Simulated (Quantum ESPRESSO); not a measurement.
Computed results, one entry a study.

SiC (Moissanite 3C): from the cell to the phonon bands. Symmetry: F-43m, No. 216, cubic system. Conventional cell: a = 4.380 Å, b = 4.380 Å, c = 4.380 Å, α = 90.00°, β = 90.00°, γ = 90.00°. Si has 4 C at 1.90 Å nearest. Nearest to C lie 4 Si at 1.90 Å. Farther neighbours are not listed. The calculation used DFT PBE, scalar-relativistic, plane waves, PseudoDojo norm-conserving pseudopotentials in Quantum ESPRESSO 7.5, with cutoff 90 Ry, 12×12×12 k-mesh, fixed occupations, response threshold 1.00e-18, field response on, 4×4×4 q-mesh in one of its runs. The space group after relaxation is F-43m. The volume per atom is 10.5 Å³ and the gap on the k-mesh is 1.38 eV. The highest optical zone-centre mode (no LO-TO term) is 777.0 cm⁻¹ and the highest mode moved by the LO-TO term is 945 cm⁻¹. The mean high-frequency dielectric constant is 6.96, the largest Born charge in size (third of the trace) is 2.69 e and the mean static dielectric constant is 10.3. The q mesh is 4×4×4. The lowest mode on the q mesh (acoustic ones at the zone centre apart) is 195.1 cm⁻¹, the zero-point energy per atom is 108.4 meV and the heat capacity at 300 K is 13.8 J/(mol atoms K). The vibrational entropy at 300 K is 8.69 J/(mol atoms K). The imaginary modes on the q mesh are none. SiC (Moissanite 3C) is dynamically stable on the 4×4×4 mesh; its spectrum reaches 945 cm⁻¹. At the PBE level the optical modes of SiC (Moissanite 3C) at the zone centre (no LO-TO term) lie at 777 cm⁻¹. These are harmonic frequencies at zero temperature: anharmonic shifts and linewidths and thermal expansion are left out.

```
CELL_PARAMETERS angstrom
-2.18993 0.00000 2.18993
0.00000 2.18993 2.18993
-2.18993 2.18993 0.00000
ATOMIC_POSITIONS crystal
Si 0.00000 0.00000 0.00000
C 0.25000 0.25000 0.25000
```

Measured cost of this study's runs, whether or not they are used above (PBE, SiC, 2 atoms), on shared hosts:

| program | run | k-mesh | cutoff | q-mesh | hardware | runs | wall time |
| --- | --- | --- | --- | --- | --- | --- | --- |
| Quantum ESPRESSO's pw.x | SCF | 8×8×8 | 90 Ry | – | 4 MPI ranks of Arm Neoverse V1 | 1 | 3.2 s |
| Quantum ESPRESSO's pw.x | cell relaxation | 10×10×10 | 108 Ry | – | 4 MPI ranks of Arm Neoverse V1 | 1 | 23 s |
| Quantum ESPRESSO's pw.x | SCF | 12×12×12 | 90 Ry | – | 4 MPI ranks of Arm Neoverse V1 | 4 | 6.4 to 20 s each |
| Quantum ESPRESSO's ph.x | phonons by linear response | 12×12×12 | 90 Ry | 4×4×4 | 4 MPI ranks of Arm Neoverse V1 | 1 | 46 min |
| Quantum ESPRESSO's q2r.x | real-space force constants | 12×12×12 | 90 Ry | 4×4×4 | 1 thread of Arm Neoverse V1 | 1 | 0.46 s |
| Quantum ESPRESSO's matdyn.x | phonon dispersion | 12×12×12 | 90 Ry | 4×4×4 | 1 thread of Arm Neoverse V1 | 2 | 0.47 s each |
| Quantum ESPRESSO's matdyn.x | phonon density of states | 12×12×12 | 90 Ry | 4×4×4 | 1 thread of Arm Neoverse V1 | 1 | 12 s |
| Quantum ESPRESSO's dynmat.x | zone-centre modes, IR and Raman | 12×12×12 | 90 Ry | – | 1 thread of Arm Neoverse V1 | 3 | 0.44 to 0.45 s each |
| Quantum ESPRESSO's dynmat.x | zone-centre modes, IR and Raman (altered settings) | 12×12×12 | 90 Ry | – | 1 thread of Arm Neoverse V1 | 1 | 0.45 s |
| Quantum ESPRESSO's ph.x | phonons by linear response | 12×12×12 | 90 Ry | – | 4 MPI ranks of Arm Neoverse V1 | 2 | 66 to 69 s each |

Each time is that of one step. Some steps read the files of earlier runs, which need not all be listed here.

[Host names and launcher messages were left out of these logs when they were recorded.]

[Logs are printed without paths, hosts, clocks, repeated set-up lines and the standing remarks that a program may print on its own settings, such as how far it seeks lower states.]

[Hosts, paths, dates, database ids (printed as entryN), source tags and the programs' standing remarks are cut or masked in the printed files.]
